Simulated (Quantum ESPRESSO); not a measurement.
## HgS (Cinnabar): zone-centre phonons

Aim: the zone-centre modes of HgS (Cinnabar).

Method: DFT LDA, scalar-relativistic, plane waves, GBRV ultrasoft pseudopotentials, in Quantum ESPRESSO 7.5.

### 1. Set-up

The structure is trigonal, space group P3_221 (No. 154). Conventional cell: a = 4.145 Å, b = 4.145 Å, c = 9.496 Å, α = 90.00°, β = 90.00°, γ = 120.00°. Nearest to Hg lie 2 S at 2.37 Å. S has 2 Hg at 2.37 Å nearest. Farther neighbours and most contacts between anions are not listed.

As a file:

```
Hg S
1.0
     4.14500    0.00000    0.00000
    -2.07250    3.58968    0.00000
     0.00000    0.00000    9.49600
Hg S
3 3
Direct
  0.71980 0.00000 0.66667
  0.00000 0.71980 0.33333
  0.28020 0.28020 0.00000
  0.48890 0.00000 0.16667
  0.00000 0.48890 0.83333
  0.51110 0.51110 0.50000
```

### 2. A first look

A cheap run with smearing and empty bands tells whether the crystal has a gap, which decides between fixed occupations and smearing later on.

Input file probe.in:

```
 &control
    calculation='scf',
    prefix='x',
    outdir='./tmp',
    pseudo_dir='./pseudo',
    tprnfor=.true.,
    tstress=.true.,
    verbosity='high',
 /
 &system
    ibrav=4,
    celldm(1)=7.83291479,
    celldm(3)=2.29095296,
    nat=6,
    ntyp=2,
    ecutwfc=40.0,
    ecutrho=240.0,
    occupations='smearing',
    smearing='gaussian',
    degauss=0.01,
 /
 &electrons
    conv_thr=1.0d-07,
    mixing_beta=0.7,
    electron_maxstep=100,
 /
ATOMIC_SPECIES
 Hg    200.5920  Hg.upf
 S      32.0600  S.upf
ATOMIC_POSITIONS crystal
 Hg     0.719800000   0.000000000   0.666666667
 Hg     0.000000000   0.719800000   0.333333333
 Hg     0.280200000   0.280200000   0.000000000
 S      0.488900000   0.000000000   0.166666667
 S      0.000000000   0.488900000   0.833333333
 S      0.511100000   0.511100000   0.500000000
K_POINTS automatic
 6 6 2 0 0 0
```

Launch:

```sh
OMP_NUM_THREADS=1 mpirun -n 4 pw.x -nk 4 -in probe.in > probe.out
```

Output:

```text
[banners, grids, parts of the stress and lines that vanish by symmetry left out]
Program PWSCF v.7.5
     bravais-lattice index     =            4
     lattice parameter (alat)  =       7.8329  a.u.
[...]
kinetic-energy cutoff     =      40.0000  Ry
     charge density cutoff     =     240.0000  Ry
     scf convergence threshold =      1.0E-07
[...]
Exchange-correlation=  SLA  PZ   NOGX NOGC
                           (   1   1   0   0   0   0   0)
[...]
6 Sym. Ops. (no inversion) found ( 4 have fractional translation)
[...]
(     0          1          0      )
                  (     0          0          1      )
[...]
(  0.0000000  1.0000000  0.0000000 )
                  (  0.0000000  0.0000000  1.0000000 )
[...]
(    -1         -1          0      )       (  0.0000000 )
[...]
number of k points=    14  Gaussian smearing, width (Ry)=  0.0100
[...]
End of self-consistent calculation
[...]
the Fermi energy is     7.5139 ev
!    total energy              =    -394.87885890 Ry
[...]
convergence has been achieved in   8 iterations
[...]
atom    1 type  1   force =     0.00128374   -0.00000000    0.00000000
     atom    2 type  1   force =    -0.00064187    0.00111175    0.00000000
     atom    3 type  1   force =    -0.00064187   -0.00111175   -0.00000000
     atom    4 type  2   force =     0.00269146    0.00000000    0.00000000
     atom    5 type  2   force =    -0.00134573    0.00233087    0.00000000
     atom    6 type  2   force =    -0.00134573   -0.00233087    0.00000000
[...]
Total force =     0.005165     Total SCF correction =     0.000084
[...]
total   stress  (Ry/bohr**3)                   (kbar)     P=      -15.50
[...]
XML data file, charge density, pseudopotentials, collected wavefunctions

   JOB DONE.
```

It took 15 s on 4 MPI ranks of Arm Neoverse V1, shared host; 59 s of CPU time.

Numbers from this step:

```yaml
volume_per_atom: 23.55 Å³
pressure: -1.550 GPa
gap_on_the_k_mesh: 1.336 eV
```

A gap of 1.3 eV opens on this mesh, so the crystal is taken as an insulator; the start stands at -1.5 GPa.

### 3. Relaxing the cell and atoms

The relaxation runs at a cutoff a fifth above that of the response, since stress converges more slowly with the basis than frequencies do. Forces and stress are brought to rest with tight thresholds.

Input file relax.in:

```
 &control
    calculation='vc-relax',
    prefix='x',
    outdir='./tmp',
    pseudo_dir='./pseudo',
    tprnfor=.true.,
    tstress=.true.,
    forc_conv_thr=2.0d-05,
    etot_conv_thr=1.0d-07,
    nstep=40,
 /
 &system
    ibrav=4,
    celldm(1)=7.83291479,
    celldm(3)=2.29095296,
    nat=6,
    ntyp=2,
    ecutwfc=48,
    ecutrho=288.0,
    occupations='fixed',
    nbnd=29,
 /
 &electrons
    conv_thr=1.0d-11,
    mixing_beta=0.7,
    electron_maxstep=100,
 /
 &ions
 /
 &cell
    press_conv_thr=0.2,
 /
ATOMIC_SPECIES
 Hg    200.5920  Hg.upf
 S      32.0600  S.upf
ATOMIC_POSITIONS crystal
 Hg     0.719800000   0.000000000   0.666666667
 Hg     0.000000000   0.719800000   0.333333333
 Hg     0.280200000   0.280200000   0.000000000
 S      0.488900000   0.000000000   0.166666667
 S      0.000000000   0.488900000   0.833333333
 S      0.511100000   0.511100000   0.500000000
K_POINTS automatic
 6 6 2 0 0 0
```

Launch:

```sh
OMP_NUM_THREADS=1 mpirun -n 4 pw.x -nk 4 -in relax.in > relax.out
```

Output:

```text
[banners, grids, parts of the stress and lines that vanish by symmetry left out]
[banner, memory and clock lines left out]
Program PWSCF v.7.5

[...]
kinetic-energy cutoff     =      48.0000  Ry
     charge density cutoff     =     288.0000  Ry
     scf convergence threshold =      1.0E-11
[...]
energy convergence thresh.=      1.0E-07
     force convergence thresh. =      2.0E-05
     press convergence thresh. =      2.0E-01
     Exchange-correlation=  SLA  PZ   NOGX NOGC
                           (   1   1   0   0   0   0   0)
[...]
6 Sym. Ops. (no inversion) found ( 4 have fractional translation)
[...]
number of k points=    14
[...]
c_bands:  1 eigenvalues not converged
[...]
End of self-consistent calculation
[...]
highest occupied, lowest unoccupied level (ev):     6.8855    8.2219
!    total energy              =    -394.87899352 Ry
[...]
convergence has been achieved in  12 iterations
[...]
atom    1 type  1   force =     0.00131384    0.00000000    0.00000000
     atom    2 type  1   force =    -0.00065692    0.00113782   -0.00000000
     atom    3 type  1   force =    -0.00065692   -0.00113782    0.00000000
     atom    4 type  2   force =     0.00271039    0.00000000    0.00000000
     atom    5 type  2   force =    -0.00135519    0.00234727    0.00000000
     atom    6 type  2   force =    -0.00135519   -0.00234727    0.00000000
     Total force =     0.005217     Total SCF correction =     0.000003
[...]
total   stress  (Ry/bohr**3)                   (kbar)     P=      -15.82
[...]
number of bfgs steps    =   0
[...]
CELL_PARAMETERS (alat=  7.83291479)
[...]
ATOMIC_POSITIONS (crystal)
Hg               0.7199677332       -0.0000000000        0.6666666670
Hg              -0.0000000000        0.7199677332        0.3333333330
Hg               0.2800322668        0.2800322668        0.0000000000
S                0.4892460255        0.0000000000        0.1666666670
[...]
New effective cutoffs (rho, wfc):  289.36   48.29
[...]
End of self-consistent calculation
[...]
highest occupied, lowest unoccupied level (ev):     7.0026    8.3661
!    total energy              =    -394.87972142 Ry
[...]
convergence has been achieved in   7 iterations
[...]
atom    1 type  1   force =     0.00091508   -0.00000000    0.00000000
     atom    2 type  1   force =    -0.00045754    0.00079248    0.00000000
     atom    3 type  1   force =    -0.00045754   -0.00079248    0.00000000
     atom    4 type  2   force =     0.00499847    0.00000000    0.00000000
     atom    5 type  2   force =    -0.00249924    0.00432881    0.00000000
     atom    6 type  2   force =    -0.00249924   -0.00432881    0.00000000
     Total force =     0.008801     Total SCF correction =     0.000005
[...]
total   stress  (Ry/bohr**3)                   (kbar)     P=      -10.74
[...]
number of bfgs steps    =   1
[...]
CELL_PARAMETERS (alat=  7.83291479)
[...]
ATOMIC_POSITIONS (crystal)
[...]
New effective cutoffs (rho, wfc):  291.91   48.74
[...]
End of self-consistent calculation
[...]
highest occupied, lowest unoccupied level (ev):     7.1896    8.5857
!    total energy              =    -394.88048307 Ry
[...]
convergence has been achieved in   7 iterations
[...]
atom    1 type  1   force =     0.00009653    0.00000000    0.00000000
[...]
atom    3 type  1   force =     0.00006744    0.00011681    0.00000000
     atom    4 type  2   force =     0.00036719    0.00000000    0.00000000
[...]
Total force =     0.000678     Total SCF correction =     0.000002
[...]
total   stress  (Ry/bohr**3)                   (kbar)     P=        0.75
[...]
number of bfgs steps    =  18
[...]
highest occupied, lowest unoccupied level (ev):     7.9456    9.0263
!    total energy              =    -394.88317652 Ry
[...]
convergence has been achieved in   8 iterations
[...]
Total force =     0.000238     Total SCF correction =     0.000001
[...]
total   stress  (Ry/bohr**3)                   (kbar)     P=        0.30
[...]
number of bfgs steps    =  19
[...]
highest occupied, lowest unoccupied level (ev):     7.9446    9.0209
!    total energy              =    -394.88317678 Ry
[...]
convergence has been achieved in   8 iterations
[...]
Total force =     0.000026     Total SCF correction =     0.000001
[...]
total   stress  (Ry/bohr**3)                   (kbar)     P=        0.04
[...]
number of bfgs steps    =  20
[...]
New effective cutoffs (rho, wfc):  301.92   50.34
[...]
highest occupied, lowest unoccupied level (ev):     7.9445    9.0200
!    total energy              =    -394.88317645 Ry
[...]
convergence has been achieved in   7 iterations
[...]
Total force =     0.000005     Total SCF correction =     0.000001
[...]
total   stress  (Ry/bohr**3)                   (kbar)     P=       -0.00
[...]
number of bfgs steps    =  21
[...]
resetting bfgs history
[...]
CELL_PARAMETERS (alat=  7.83291479)
[...]
ATOMIC_POSITIONS (crystal)
[...]
New effective cutoffs (rho, wfc):  301.88   50.33
[...]
End of self-consistent calculation
[...]
highest occupied, lowest unoccupied level (ev):     7.9442    9.0205
!    total energy              =    -394.88317679 Ry
[...]
convergence has been achieved in   6 iterations
[...]
Total force =     0.000014     Total SCF correction =     0.000002
[...]
total   stress  (Ry/bohr**3)                   (kbar)     P=        0.02
[...]
bfgs converged in  23 scf cycles and  21 bfgs steps
[...]
End of BFGS Geometry Optimization
     Final enthalpy           =    -394.8831767868 Ry
     File ./tmp/x.bfgs deleted, as requested
[...]
CELL_PARAMETERS (alat=  7.83291479)
[...]
ATOMIC_POSITIONS (crystal)
[...]
S               -0.0000000000        0.5146975249        0.8333333330
S                0.4853024751        0.4853024751        0.5000000000
[...]
Final scf calculation at the relaxed structure.
[...]
kinetic-energy cutoff     =      48.0000  Ry
     charge density cutoff     =     288.0000  Ry
     scf convergence threshold =      1.0E-13
[...]
press convergence thresh. =      2.0E-01
     Exchange-correlation=  SLA  PZ   NOGX NOGC
                           (   1   1   0   0   0   0   0)
[...]
6 Sym. Ops. (no inversion) found ( 4 have fractional translation)
[...]
number of k points=    14
[...]
c_bands:  1 eigenvalues not converged
     c_bands:  1 eigenvalues not converged
     c_bands:  2 eigenvalues not converged
[...]
End of self-consistent calculation
[...]
highest occupied, lowest unoccupied level (ev):     7.9442    9.0205
!    total energy              =    -394.88303652 Ry
[...]
convergence has been achieved in  16 iterations
[...]
atom    5 type  2   force =    -0.00000309    0.00000535   -0.00000000
     atom    6 type  2   force =    -0.00000309   -0.00000535   -0.00000000
     Total force =     0.000018     Total SCF correction =     0.000000
[...]
total   stress  (Ry/bohr**3)                   (kbar)     P=        0.24
[...]
XML data file, charge density, pseudopotentials, collected wavefunctions
```

Run time: 8.9 min. Hardware: 4 MPI ranks; 36 min of CPU time.

Relaxation path (22 of 24):

| step | energy less that of the first step (eV) | largest force (eV/Å) | pressure (GPa) | volume (Å³) |
| --- | --- | --- | --- | --- |
| 1 | 0.0000 | 0.0697 | -1.58 | 141.29 |
| 2 | -0.0099 | 0.1285 | -1.07 | 140.16 |
| 3 | -0.0203 | 0.1959 | -0.35 | 138.41 |
| 4 | -0.0273 | 0.2322 | 0.37 | 136.43 |
| 5 | -0.0321 | 0.2032 | 0.56 | 135.39 |
| 6 | -0.0382 | 0.1210 | 0.50 | 134.48 |
| 8 | -0.0433 | 0.1029 | -0.05 | 134.07 |
| 9 | -0.0450 | 0.0966 | -0.26 | 134.10 |
| 10 | -0.0471 | 0.0853 | -0.41 | 133.98 |
| 11 | -0.0500 | 0.0811 | -0.48 | 133.64 |
| 12 | -0.0532 | 0.0710 | -0.44 | 132.95 |
| 13 | -0.0552 | 0.0356 | -0.22 | 132.11 |
| 14 | -0.0556 | 0.0108 | -0.08 | 131.94 |
| 15 | -0.0559 | 0.0134 | 0.06 | 131.89 |
| 16 | -0.0561 | 0.0199 | 0.11 | 131.88 |
| 17 | -0.0563 | 0.0216 | 0.13 | 131.88 |
| 19 | -0.0569 | 0.0094 | 0.07 | 131.91 |
| 20 | -0.0569 | 0.0032 | 0.03 | 131.93 |
| 21 | -0.0569 | 0.0003 | 0.00 | 131.94 |
| 22 | -0.0569 | 0.0001 | 0.00 | 131.94 |
| 23 | -0.0569 | 0.0002 | 0.00 | 131.94 |
| 24 | -0.0550 | 0.0002 | 0.02 | 131.94 |

| conventional cell, symmetrised | before | after | change |
| --- | --- | --- | --- |
| a (Å) | 4.145 | 4.047 | -2.4 % |
| b (Å) | 4.145 | 4.047 | -2.4 % |
| c (Å) | 9.496 | 9.300 | -2.1 % |
| volume (Å³/atom) | 23.55 | 21.99 | -6.6 % |

The atoms that moved most (Å, as changes of fractional coordinates times the final cell):

| atom | dx | dy | dz | length |
| --- | --- | --- | --- | --- |
| S5 | -0.052 | 0.090 | 0.000 | 0.104 |
| S4 | 0.104 | 0.000 | 0.000 | 0.104 |
| S6 | -0.052 | -0.090 | 0.000 | 0.104 |
| Hg2 | 0.050 | -0.087 | 0.000 | 0.101 |
| Hg1 | -0.101 | 0.000 | 0.000 | 0.101 |
| Hg3 | 0.050 | 0.087 | 0.000 | 0.101 |

Final coordinates:

```cif
data_structure
_symmetry_space_group_name_H-M 'P 1'
_symmetry_Int_Tables_number 1
_cell_length_a 4.0474
_cell_length_b 4.0474
_cell_length_c 9.3001
_cell_angle_alpha 90.000
_cell_angle_beta 90.000
_cell_angle_gamma 120.000
_cell_volume 131.94
loop_
_atom_site_label
_atom_site_type_symbol
_atom_site_fract_x
_atom_site_fract_y
_atom_site_fract_z
_atom_site_occupancy
Hg1 Hg 0.69491 0.00000 0.66667 1
Hg2 Hg 0.00000 0.69491 0.33333 1
Hg3 Hg 0.30509 0.30509 0.00000 1
S4 S 0.51470 0.00000 0.16667 1
S5 S 0.00000 0.51470 0.83333 1
S6 S 0.48530 0.48530 0.50000 1
```

The last row of the table of steps is pw.x's closing run on a basis chosen anew for the final cell, so its energy can jump.

Numbers from this step:

```yaml
volume_per_atom: 21.99 Å³
pressure: 0.02433 GPa
gap_on_the_k_mesh: 1.076 eV
```

The volume changes by -6.6 % from the cell with which this run began.

### 4. Ground state

Perturbation theory inherits every error of the wavefunctions, so the threshold is set near the limit of the arithmetic. With a gap, occupations are fixed, which also allows the response to an electric field.

Input file scf.in:

```
 &control
    calculation='scf',
    prefix='x',
    outdir='./tmp',
    pseudo_dir='./pseudo',
    tprnfor=.true.,
    tstress=.true.,
 /
 &system
    ibrav=4,
    celldm(1)=7.64856695,
    celldm(3)=2.29776926,
    nat=6,
    ntyp=2,
    ecutwfc=40.0,
    ecutrho=240.0,
    occupations='fixed',
    nbnd=29,
 /
 &electrons
    conv_thr=1.0d-12,
    mixing_beta=0.7,
    electron_maxstep=100,
 /
ATOMIC_SPECIES
 Hg    200.5920  Hg.upf
 S      32.0600  S.upf
ATOMIC_POSITIONS crystal
 Hg     0.694912022   0.000000000   0.666666667
 Hg     0.000000000   0.694912022   0.333333333
 Hg     0.305087978   0.305087978   0.000000000
 S      0.514697525   0.000000000   0.166666667
 S      0.000000000   0.514697525   0.833333333
 S      0.485302475   0.485302475   0.500000000
K_POINTS automatic
 6 6 2 0 0 0
```

Launch:

```sh
OMP_NUM_THREADS=1 mpirun -n 4 pw.x -nk 4 -in scf.in > scf.out
```

Output:

```text
[banners, grids, parts of the stress and lines that vanish by symmetry left out]
[banner, memory and clock lines left out]
Program PWSCF v.7.5

[...]
kinetic-energy cutoff     =      40.0000  Ry
     charge density cutoff     =     240.0000  Ry
     scf convergence threshold =      1.0E-12
[...]
Exchange-correlation=  SLA  PZ   NOGX NOGC
                           (   1   1   0   0   0   0   0)
[...]
6 Sym. Ops. (no inversion) found ( 4 have fractional translation)
[...]
number of k points=    14
[...]
End of self-consistent calculation
[...]
highest occupied, lowest unoccupied level (ev):     7.9443    9.0206
!    total energy              =    -394.88289726 Ry
[...]
convergence has been achieved in  14 iterations
[...]
atom    1 type  1   force =    -0.00000841    0.00000000    0.00000000
     atom    2 type  1   force =     0.00000421   -0.00000729    0.00000000
     atom    3 type  1   force =     0.00000421    0.00000729    0.00000000
     atom    4 type  2   force =     0.00001022   -0.00000000    0.00000000
     atom    5 type  2   force =    -0.00000511    0.00000885    0.00000000
     atom    6 type  2   force =    -0.00000511   -0.00000885    0.00000000
     Total force =     0.000023     Total SCF correction =     0.000000
[...]
total   stress  (Ry/bohr**3)                   (kbar)     P=        0.41
[...]
XML data file, charge density, pseudopotentials, collected wavefunctions
```

It took 22 s on 4 MPI ranks.

Read from the output:

```yaml
pressure: 0.04133 GPa
```

The cell stands at 0.041 GPa, close enough for phonons.

(Part 1 of 3 ends here.)

[Host names and launcher messages were left out of these logs when they were recorded.]

[Logs are printed without paths, hosts, clocks, repeated set-up lines and the standing remarks that a program may print on its own settings, such as how far it seeks lower states.]

[Hosts, paths, dates, database ids (printed as entryN), source tags and the programs' standing remarks are cut or masked in the printed files.]
